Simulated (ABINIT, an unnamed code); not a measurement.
# Do two plane-wave codes agree on MgS (Niningerite)?, part 2 of 2

Wanted: a cross-check of GW on MgS (Niningerite) between programs and kinds of potentials.

ABINIT 10.8.3.22 (patched build) and the unnamed code; LDA and many-body steps on it, plane waves. Known limits of the many-body steps: not at the basis limit; coarse k mesh.

So far. Step 3 (Screening, 4×4×4 mesh, 50 bands, screening to 141.5 eV): Local fields lower ε∞ by 13 %. On a Γ-centred mesh this coarse the value itself is usually too large, while a short band sum pulls it down. Step 4 (ABINIT, norm-conserving, Godby-Needs plasmon pole): The gap on the mesh goes from 2.56 eV to 4.30 eV, a correction of +1.74 eV.

## (6) ABINIT, norm-conserving, contour deformation

This step: G0W0 on LDA, plane waves, norm-conserving pseudopotentials.

File run.abi:

```
acell 3*1.0 Angstrom
rprim 
  0.000000000000 2.601650000000 2.601650000000
  2.601650000000 0.000000000000 2.601650000000
  2.601650000000 2.601650000000 0.000000000000
ntypat 2
znucl 12 16
natom 2
typat 1 2
xred 
  0.000000000000 0.000000000000 0.000000000000
  0.500000000000 0.500000000000 0.500000000000
pp_dirpath "pseudos"
pseudos "Mg.upf, S.upf"
ecut 38
ngkpt 4 4 4
nshiftk 1
shiftk 0 0 0
kptopt 1
chksymbreak 0
istwfk *1
occopt 1
irdwfk 1
optdriver 4
nband 50
gwcalctyp 2
ecutsigx 38
symsigma 1
nkptgw 2
kptgw 
  0.0000000000 0.0000000000 0.0000000000
  0.5000000000 0.5000000000 0.0000000000
bdgw 
  6 12
  7 10
ecuteps 5.2
irdscr 1
indata_prefix "in"
outdata_prefix "out"
tmpdata_prefix "tmp"
```

Started as:

```console
$ abinit run.abi > log
```

Numbers of over 12 decimals in the logs are rounded to 6 here.

Output:

```text
.Version 10.8.3.22 of ABINIT. v10.8.2 released Aug 2026.

 Symmetries : space group Fm -3 m (#225); Bravais cF (face-center cubic)
[... echo of the input left out ...]
== DATASET  1 ==================================================================
-   mpi_nproc: 1, omp_nthreads: -1 (-1 if OMP is not activated)

--- !DatasetInfo
iteration_state: {dtset: 1, }
dimensions: {natom: 2, nkpt: 8, mband: 50, nsppol: 1, nspinor: 1, nspden: 1, mpw: 2698, }
cutoff_energies: {ecut:  38.0, pawecutdg:  -1.0, }
electrons: {nelect:   1.60000000E+01, charge:   0.00000000E+00, occopt:   1.00000000E+00, tsmear:   1.00000000E-02, }

 SIGMA: Calculation of the GW corrections

 Based on a program developped by R.W. Godby, V. Olevano, G. Onida, and L. Reining.
 Incorporated in ABINIT by V. Olevano, G.-M. Rignanese, and M. Torrent.
.Using double precision arithmetic ; gwpc =  8

[... cell and pseudopotentials left out ...]
--------------------------------------------------------------------------------

 ==== K-mesh for the wavefunctions ====
 Number of points in the irreducible wedge :     8
[... list of points left out ...]
 Together with 48 symmetry operations and time-reversal symmetry
 yields    64 points in the full Brillouin Zone.

 ==== Q-mesh for screening function ====
 Number of points in the irreducible wedge :     8
[... list of points left out ...]
 Together with 48 symmetry operations and time-reversal symmetry
 yields    64 points in the full Brillouin Zone.

 vcoul_init : cutoff-mode = AUXILIARY_FUNCTION
 q-points for optical limit:   1
     1)      0.000010    0.000020    0.000030
 setmesh: FFT mesh size selected  =    40x   40x   40
          total number of points  =        64000

 Number of electrons calculated from density =   16.0000; Expected =   16.0000
[...]
number of omega for Sigma on real axis              0
 max omega for Sigma on real axis  [eV]           0.00
 zcut for avoiding poles [eV]                     0.10

 EPSILON^-1 parameters (SCR file):
 dimension of the eps^-1 matrix on file            137
 dimension of the eps^-1 matrix used               137
 number of plane-waves for wavefunctions          2685
 number of bands                                    50
 number of q-points in IBZ                           8
 number of frequencies                              24
 number of real frequencies                         16
 number of imag frequencies                          8

 matrix elements of self-energy operator (all in [eV])

 Perturbative Calculation

--- !SelfEnergy_ee
iteration_state: {dtset: 1, }
kpoint     : [   0.000,    0.000,    0.000, ]
spin       : 1
KS_gap     :    3.476
QP_gap     :    5.096
Delta_QP_KS:    1.620
data: !SigmaeeData |
     Band     E0 <VxcDFT>   SigX SigC(E0)      Z dSigC/dE  Sig(E)    E-E0       E
        6   4.124 -13.284 -16.382   2.080   0.767  -0.303 -14.065  -0.781   3.343
        6   0.000   0.000   0.000   0.000   0.000   0.000   0.000   0.000   0.000
        7   4.124 -13.284 -16.382   2.080   0.767  -0.303 -14.065  -0.781   3.343
[...]
--- !SelfEnergy_ee
iteration_state: {dtset: 1, }
kpoint     : [   0.500,    0.500,    0.000, ]
spin       : 1
KS_gap     :    4.261
QP_gap     :    6.051
Delta_QP_KS:    1.790
data: !SigmaeeData |
     Band     E0 <VxcDFT>   SigX SigC(E0)      Z dSigC/dE  Sig(E)    E-E0       E
[...]
10   8.392  -8.957  -4.414  -3.637   0.809  -0.236  -8.224   0.733   9.125
       10   0.000   0.000   0.000  -0.000   0.000   0.000  -0.000  -0.000  -0.000

== END DATASET(S) ==============================================================
================================================================================

 -outvars: echo values of variables after computation  --------
           etotal      0.0000000000E+00
            nband          50
             nkpt           8
          spgroup         225
 [... the other variables as echoed above ...]

 Calculation completed.
```

This step gave:

```
G0W0 gap on the points computed              : 4.299 eV
starting gap on the mesh                     : 2.559 eV
k of the valence top                         : 0, 0, 0
k of the conduction bottom                   : 0.5, 0.5, 0
Z at the valence top                         : 0.767
Z at the conduction bottom                   : 0.805
least direct G0W0 gap on the computed points : 5.096 eV
```

Against G0W0 in ABINIT (4×4×4 mesh, 50 bands, screening to 141.5 eV, Godby-Needs plasmon pole), the gap moves by −0.003 eV.

## (7) the unnamed code, norm-conserving, Godby-Needs plasmon pole

This step: unnamed code; G0W0 on LDA, plane waves, norm-conserving pseudopotentials.

Now the one-shot GW correction: screening in the RPA, then the self-energy of the levels asked for.

File input.yaml:

```yaml
crystal:
  lattice:
    - [0.0, 2.60165, 2.60165]
    - [2.60165, 0.0, 2.60165]
    - [2.60165, 2.60165, 0.0]
  atoms:
    - { symbol: Mg, position: [0.0, 0.0, 0.0] }
    - { symbol: S, position: [0.5, 0.5, 0.5] }
kpoints:
  mp_grid: { grid: [4, 4, 4] }
hamiltonian:
  xc: lda
  pseudopotentials: { kind: nc, accuracy: standard }
scf:
  occupations: { method: fixed }
gw:
  n_empty_bands: 42
  ecut_chi: 141.5
  qp_bands: [v2, c2]
  qp_kpoints: [[0.0, 0.0, 0.0], [0.5, 0.5, 0.0]]
  screening: { model: godby_needs }
  pair_densities: pseudo
  plasmon_pole_fit_frequency: 25.0282
basis:
  ecutwfc: 1034.03
```

Started as:

```console
$ dft run input.yaml --threads 1 --pin off --max-ram 1382MiB --backend cpu --events-out ev --progress --plain --runs-dir out
```

Output:

```text
Warning: basis.ecutwfc = 1034.03 eV is below the records' recommended 1142.878222 eV, and the density's cutoff is lower with it unless basis.ecutrho_ratio is high enough to keep the records' density cutoff: compare with a run at a higher cutoff
Engine: dft, aarch64-unknown-linux-gnu
Pseudopotentials: kind: nc
Pseudopotential: Mg, nc, valence charge 10, recommended cutoff 1142.878222 eV (normal), Mg.nc.paw (PseudoDojo's, or run here from an input of PseudoDojo's; its table is named by hamiltonian.pseudopotentials.accuracy)
Pseudopotential: S, nc, valence charge 6, recommended cutoff 734.707429 eV (normal), S.nc.paw (PseudoDojo's, or run here from an input of PseudoDojo's; its table is named by hamiltonian.pseudopotentials.accuracy)
Functional definition: SPW92
  exchange = slater_x
  correlation = pw_c
Crystal: 2 atoms, lattice volume = 35.219 Å³
Basis set: ecut = 1034.03 eV, 2685 PW (Γ)
Bands: 12, of which v1, the nominal top of the filled ones, is band 8 counted from 1 (7 counted from 0)
Symmetry: 48 space group operations
Space group: Fm-3m (ITA 225), of the structure as read, at distance tolerance 3.3e-5 Å
k-points: 8 of 64
Non-local potential: Mg, projectors of the file, l = 0: 2, l = 1: 2
Non-local potential: S, projectors of the file, l = 0: 2, l = 1: 2, l = 2: 2
Initial density: superposition of atomic densities (chi_scale 0.1, normalization cell, long waves kept (reshape's long-wave potential 0.00 eV rms))
Initial wavefunctions: pseudopotential atomic-orbital guess
Functional: x = slater, c = lda
SCF iter   1: F=—  HF=-1917.073685 eV  |F-HF|=—  |Δ(HF+E_count)|=         —  Δρ=4.34e-2  dr2=3.62e-1  ethr=3.10e-3  ⟨swp⟩=5.1  Hψ=534  notcnv=0  defer=10
preconditioner: auto → none  [insulator: Δε(μ)=2.641 eV  Ē_g=11.652 eV  n_scr=8 (ndim 8)  ℏωp=17.7 eV  f_vac=0.000  ε∞_Penn≈3.3]
SCF iter   2: F=—  HF=-1916.961665 eV  |F-HF|=—  |Δ(HF+E_count)|=   1.12e-1  Δρ=1.61e-2  dr2=4.01e-2  ethr=2.26e-3  ⟨swp⟩=3.0  Hψ=227  notcnv=0  defer=10
SCF iter   3: F=—  HF=-1916.956383 eV  |F-HF|=—  |Δ(HF+E_count)|=   5.28e-3  Δρ=4.51e-3  dr2=3.50e-3  ethr=2.51e-4  ⟨swp⟩=3.0  Hψ=180  notcnv=0  defer=11
SCF iter   4: F=—  HF=-1916.956146 eV  |F-HF|=—  |Δ(HF+E_count)|=   2.37e-4  Δρ=9.93e-4  dr2=1.12e-4  ethr=2.19e-5  ⟨swp⟩=2.2  Hψ=144  notcnv=0  defer=11
SCF iter   5: F=—  HF=-1916.956158 eV  |F-HF|=—  |Δ(HF+E_count)|=   1.18e-5  Δρ=6.26e-5  dr2=5.45e-7  ethr=6.98e-7  ⟨swp⟩=2.4  Hψ=117  notcnv=0  defer=10
SCF iter   6: F=-1916.956158 eV  HF=-1916.956158 eV  |F-HF|=3.30e-9  |Δ(HF+E_count)|=   1.17e-8  Δρ=5.88e-6  dr2=1.16e-8  ethr=6.25e-10  ⟨swp⟩=5.0  Hψ=478  notcnv=0
SCF 1 converged in 6 iterations: F = -1916.956158 eV  dr2 = 1.16e-8
NSCF: frozen V_eff on 8 k-points
G₀W₀ screening: q 1/8
[... further progress lines ...]
NSCF: frozen V_eff on 1 k-points
SCF converged after 6 iterations
Free energy (F): -1916.956158 eV
Harris-Foulkes:  -1916.956158 eV  (|F-HF|=3.30e-9)
Internal energy: -1916.956158 eV  (E = F + TS)
E sigma→0 (E₀):  -1916.956158 eV
Fermi energy:    6.199057 eV
--- Per-component energies (eV) ---
  E_band       = -334.126001
  E_kinetic    = 1026.733612
  E_local      = -1752.186298  (includes V_loc(G=0)·N_el)
  E_nonlocal   = -452.568946
  E_hartree    = 601.993212
  E_xc         = -297.187718
  E_vxc        = -360.091489  (∫ρ·V_xc dr)
  E_ewald      = -1043.740020
  E_smearing   = -0.000000  (= −TS)
  E_closure    = -0.000000  (closes the sum)
  Σ components = -1916.956158   (vs F -1916.956158, Δ=0.00e0)
--- Band table (eV; the first three rows and the last of 8) ---
  k-point 0: bands = [... 4 lower, -6.4536, 6.1991, 6.1991, 6.1991, 9.6597, 14.0113, 14.0113, 14.0113]
  k-point 1: bands = [... 4 lower, -5.8813, 3.3324, 5.8778, 5.8778, 10.9508, 13.8334, 13.8334, 14.3195]
  k-point 2: bands = [... 4 lower, -5.1125, 1.2826, 5.6108, 5.6108, 10.5492, 12.9013, 12.9013, 16.0335]
  k-point 7: bands = [... 4 lower, -4.6921, 2.9203, 2.9203, 3.7768, 11.2589, 14.0111, 14.0111, 14.0309]
--- G₀W₀: ω_p = 25.0282 eV, 64 q-points, 42 empty bands' worth ---
  eigenvalues of the whole cell's RPA ε∞ on this k-mesh (on a slab, of 1 + 4πα/V) = 6.5811, 6.5811, 6.5811; static W/v taken at q = 0 is 0.151950
  GN-PPA: 409544/1159123 pairs with Re ω̃² < 0 across q-mesh
  bands read: the sum over 50 bands ends inside a degenerate multiplet in 1 slot, whose members it reads at an even weight; the widest, k=0: bands 50 to 52 (counted from 1) at 1/3 each
    ik  band        ε_KS         Σx   Σc(E_QP)       V_xc       Z   E_QP_lin       E_QP  E_QP is
     0     7      6.1991   -16.4917     2.3712   -13.2767  0.7803     5.3506     5.3553  root
     0     8      6.1991   -16.4917     2.3712   -13.2767  0.7803     5.3506     5.3553  root
     0     9      9.6597    -6.4533    -4.1288   -11.3640  0.8066    10.4460    10.4417  root
     0    10     14.0113    -4.4430    -4.4356    -9.7653  0.8096    14.9077    14.8980  root
     6     7      4.4910   -16.1439     2.7745   -12.4516  0.7765     3.5670     3.5732  root
     6     8      4.4910   -16.1439     2.7745   -12.4516  0.7765     3.5670     3.5732  root
     6     9      8.7313    -6.2018    -3.7566   -10.8563  0.8152     9.6342     9.6292  root
     6    10     10.4437    -4.4181    -3.8629    -8.9588  0.8193    11.1246    11.1215  root
```

Run time: 5 s. Hardware: 1 thread; peak memory 0.3 GiB.

Reading the cycles: dr2 is the Hartree energy of the density residual (eV), the measure of convergence; HF is the Harris–Foulkes estimate of the energy, which meets the free energy F at convergence.

This step gave:

```yaml
g0w0_gap_on_the_points_computed: 4.274 eV
starting_gap_on_the_mesh: 2.532 eV
z_at_the_valence_top: 0.7803
z_at_the_conduction_bottom: 0.8152
k_of_the_valence_top: 0, 0, 0
k_of_the_conduction_bottom: 0, -0.5, -0.5
gap_by_the_linearised_equation: 4.284 eV
```

Against G0W0 in ABINIT (4×4×4 mesh, 50 bands, screening to 141.5 eV, Godby-Needs plasmon pole), the gap moves by −0.028 eV.

## (8) the unnamed code, PAW, contour deformation

This step: G0W0 on LDA, plane waves, PAW.

input.yaml, the sections that differ from step 7:

```yaml
hamiltonian:
  xc: lda
gw:
  n_empty_bands: 42
  ecut_chi: 141.5
  qp_bands: [v2, c2]
  qp_kpoints: [[0.0, 0.0, 0.0], [0.5, 0.5, 0.0]]
  screening: { model: contour_deformation }
# crystal, kpoints, scf: as in step 7
# basis: removed
```

Output:

```text
[...]
Crystal: 2 atoms, lattice volume = 35.219 Å³
Basis set: ecut = 420 eV, 701 PW (Γ)
Bands: 12, of which v1, the nominal top of the filled ones, is band 8 counted from 1 (7 counted from 0)
Symmetry: 48 space group operations
[...]
k-points: 8 of 64
[...]
SCF iter   1: F=—  HF=-2774.116168 eV  |F-HF|=—  |Δ(HF+E_count)|=         —  Δρ=6.22e-3  dr2=5.61e-3  ethr=1.77e-3  ⟨swp⟩=5.1  Hψ=521  notcnv=0  defer=6
[...]
SCF iter   6: F=-2774.110344 eV  HF=-2774.110345 eV  |F-HF|=6.08e-9  |Δ(HF+E_count)|=   1.35e-7  Δρ=3.76e-6  dr2=7.56e-9  ethr=6.25e-10  ⟨swp⟩=4.5  Hψ=361  notcnv=0
SCF 1 converged in 6 iterations: F = -2774.110344 eV  dr2 = 7.56e-9
[...]
NSCF: frozen V_eff on 8 k-points
G₀W₀ screening: q 1/8
[... further progress lines ...]
[...]
SCF converged after 6 iterations
Free energy (F): -2774.110344 eV
[...]
Internal energy: -2774.110344 eV  (E = F + TS)
E sigma→0 (E₀):  -2774.110344 eV
Fermi energy:    6.217823 eV
[...]
--- Band table (eV; the first three rows and the last of 8) ---
  k-point 0: bands = [... 4 lower, -6.4375, 6.2178, 6.2178, 6.2178, 9.6819, 13.9924, 13.9924, 13.9924]
  k-point 1: bands = [... 4 lower, -5.8645, 3.3496, 5.8929, 5.8929, 10.9645, 13.8322, 13.8322, 14.3297]
  k-point 2: bands = [... 4 lower, -5.0946, 1.2987, 5.6230, 5.6230, 10.5642, 12.9119, 12.9119, 16.0402]
  k-point 7: bands = [... 4 lower, -4.6748, 2.9361, 2.9361, 3.7931, 11.2695, 14.0115, 14.0115, 14.0417]
--- G₀W₀: contour deformation, 6 samples at zero and on the imaginary axis and 2 off it, 64 q-points, 42 empty bands' worth ---
[...]
0     7      6.2178   -18.4841     2.3397   -15.6578  0.7710     5.7288     5.7313  root
     0     8      6.2178   -18.4841     2.3397   -15.6578  0.7710     5.7288     5.7313  root
     0     9      9.6819    -8.5229    -4.1015   -13.5640  0.7995    10.6305    10.6215  root
     0    10     13.9924    -4.5531    -4.4728    -9.9606  0.7922    14.9398    14.9271  root
     6     7      4.5083   -17.7020     2.7755   -14.2908  0.7609     3.8672     3.8726  root
     6     8      4.5083   -17.7020     2.7755   -14.2908  0.7609     3.8672     3.8726  root
     6     9      8.7485    -6.8818    -3.7535   -11.5802  0.8065     9.7017     9.6935  root
     6    10     10.4367    -4.4785    -3.8697    -9.0714  0.8108    11.1652    11.1600  root
```

The job ended after 2.5 s (1 thread; peak memory 0.26 GiB).

Numbers from this step:

```yaml
g0w0_gap_on_the_points_computed: 3.962 eV
starting_gap_on_the_mesh: 2.531 eV
z_at_the_valence_top: 0.7710
z_at_the_conduction_bottom: 0.8065
k_of_the_valence_top: 0, 0, 0
k_of_the_conduction_bottom: 0, -0.5, -0.5
gap_by_the_linearised_equation: 3.973 eV
```

Against G0W0 in ABINIT (4×4×4 mesh, 50 bands, screening to 141.5 eV, contour deformation), the gap moves by −0.337 eV.

## (9) the unnamed code, norm-conserving, contour deformation

This step: G0W0 on LDA, plane waves, norm-conserving pseudopotentials.

input.yaml, as its differences from that of step 8:

```diff
@@ -12,2 +12,3 @@
   xc: lda
+  pseudopotentials: { kind: nc, accuracy: standard }
 scf:
@@ -20 +21,4 @@
   screening: { model: contour_deformation }
+  pair_densities: pseudo
+basis:
+  ecutwfc: 1034.03
```

Output:

```text
[...]
Crystal: 2 atoms, lattice volume = 35.219 Å³
Basis set: ecut = 1034.03 eV, 2685 PW (Γ)
Bands: 12, of which v1, the nominal top of the filled ones, is band 8 counted from 1 (7 counted from 0)
Symmetry: 48 space group operations
[...]
k-points: 8 of 64
[...]
0     9      9.6597    -6.4533    -4.1235   -11.3640  0.7984    10.4532    10.4470  root
     0    10     14.0113    -4.4430    -4.4519    -9.7653  0.7916    14.8925    14.8816  root
     6     7      4.4910   -16.1439     2.8109   -12.4516  0.7595     3.5987     3.6096  root
     6     8      4.4910   -16.1439     2.8109   -12.4516  0.7595     3.5987     3.6096  root
     6     9      8.7313    -6.2018    -3.7447   -10.8563  0.8064     9.6487     9.6411  root
     6    10     10.4437    -4.4181    -3.8555    -8.9588  0.8107    11.1335    11.1289  root
[key lines of the parts left out:]
SCF converged after 6 iterations
Free energy (F): -1916.956158 eV
Fermi energy:    6.199057 eV
```

Wall time 5.1 s (1 thread); peak memory 0.26 GiB.

Numbers from this step:

```
G0W0 gap on the points computed : 4.276 eV
starting gap on the mesh        : 2.532 eV
k of the valence top            : 0, 0, 0
k of the conduction bottom      : 0, -0.5, -0.5
gap by the linearised equation  : 4.291 eV
```

Against G0W0 in ABINIT (4×4×4 mesh, 50 bands, screening to 141.5 eV, contour deformation), the gap moves by −0.023 eV.

## (10) Side by side

Times are wall times on the hardware named with each run, good to a factor of about two.

```
                                              run   mesh  bands  screening cutoff (eV)  DFT gap (eV)  gap on the mesh (eV)  direct (eV)  ε∞ used   time
ABINIT, norm-conserving, Godby-Needs plasmon pole  4×4×4     50                  141.5         2.559                 4.302        5.109     6.53      -
     ABINIT, norm-conserving, contour deformation  4×4×4     50                  141.5         2.559                 4.299        5.096     6.60      -
unnamed code, norm-conserving, Godby-Needs plasmon pole  4×4×4     50                  141.5         2.532                 4.274            -     6.58    5 s
                unnamed, PAW, contour deformation  4×4×4     50                  141.5         2.531                 3.962            -     6.58  2.5 s
    unnamed, norm-conserving, contour deformation  4×4×4     50                  141.5         2.532                 4.276            -     6.58  5.1 s
```

## (11) Outcome

```yaml
abinit_norm_conserving_godby_needs_plasmon_pole: 4.302 eV
abinit_norm_conserving_contour_deformation: 4.299 eV
dft_norm_conserving_godby_needs_plasmon_pole: 4.274 eV
dft_paw_contour_deformation: 3.962 eV
dft_norm_conserving_contour_deformation: 4.276 eV
known_limits: not at the basis limit; coarse k mesh
```

unnamed code, norm-conserving, Godby-Needs plasmon pole lies −0.028 eV from ABINIT, norm-conserving, Godby-Needs plasmon pole; the starts differ by −0.027 eV and the shifts by −0.001 eV. The unnamed code solves the quasiparticle equation for its root while ABINIT linearises it; linearised, the unnamed code gives 4.284 eV, −0.018 eV from ABINIT. The unnamed code, PAW, contour deformation lies −0.337 eV from ABINIT, norm-conserving, contour deformation; the starts differ by −0.028 eV and the shifts by −0.309 eV. The unnamed code solves the quasiparticle equation for its root while ABINIT linearises it; linearised, the unnamed code gives 3.973 eV, −0.326 eV from ABINIT. The unnamed code, norm-conserving, contour deformation lies −0.023 eV from ABINIT, norm-conserving, contour deformation; the starts differ by −0.027 eV and the shifts by +0.004 eV. The unnamed code solves the quasiparticle equation for its root while ABINIT linearises it; linearised, the unnamed code gives 4.292 eV, −0.008 eV from ABINIT. Rows with PAW differ in potentials and in the treatment of core-valence exchange; only pairs with norm-conserving files and the same frequency model test the programs themselves. The unnamed code builds its density on the GW mesh itself and its time holds the whole chain; ABINIT read a density from a denser mesh. Bands and cutoff are finite, so the gap is not at the basis limit. The miss can reach some tenths of an eV and take either sign; the mesh is an error of its own. In the G0W0 runs levels were corrected at 2 k points alone, so a gap called «on the mesh» is the least over those, and an edge elsewhere would be missed. The 4×4×4 mesh is coarse for this cell (its supercell is 15 Å along the shortest edge). The RPA ε∞ on it, from the LDA start, is 6.58; such meshes misread the long-range screening, most where the gap is narrow.

[Paths, hosts, dates, memory and timing lines, banners, echoed tables and standing remarks are left out of the program output.]

[Logs are printed without paths, hosts, clocks, repeated set-up lines and the standing remarks that a program may print on its own settings, such as how far it seeks lower states.]

[Runs of the session that timed out or met a known fault of the program may be left out.]

[Hosts, paths, dates, database ids (printed as entryN), source tags and the programs' standing remarks are cut or masked in the printed files.]

[G0W0 gaps are taken among the corrected bands and points alone; a level outside them can change the order at an edge.]

[Where the unnamed code stands beside ABINIT at settings called matched, ABINIT's density can come from a denser mesh and the files from another edition; pairs whose starting gaps differed by over 0.03 eV were left out, so agreement reads better than it is.]
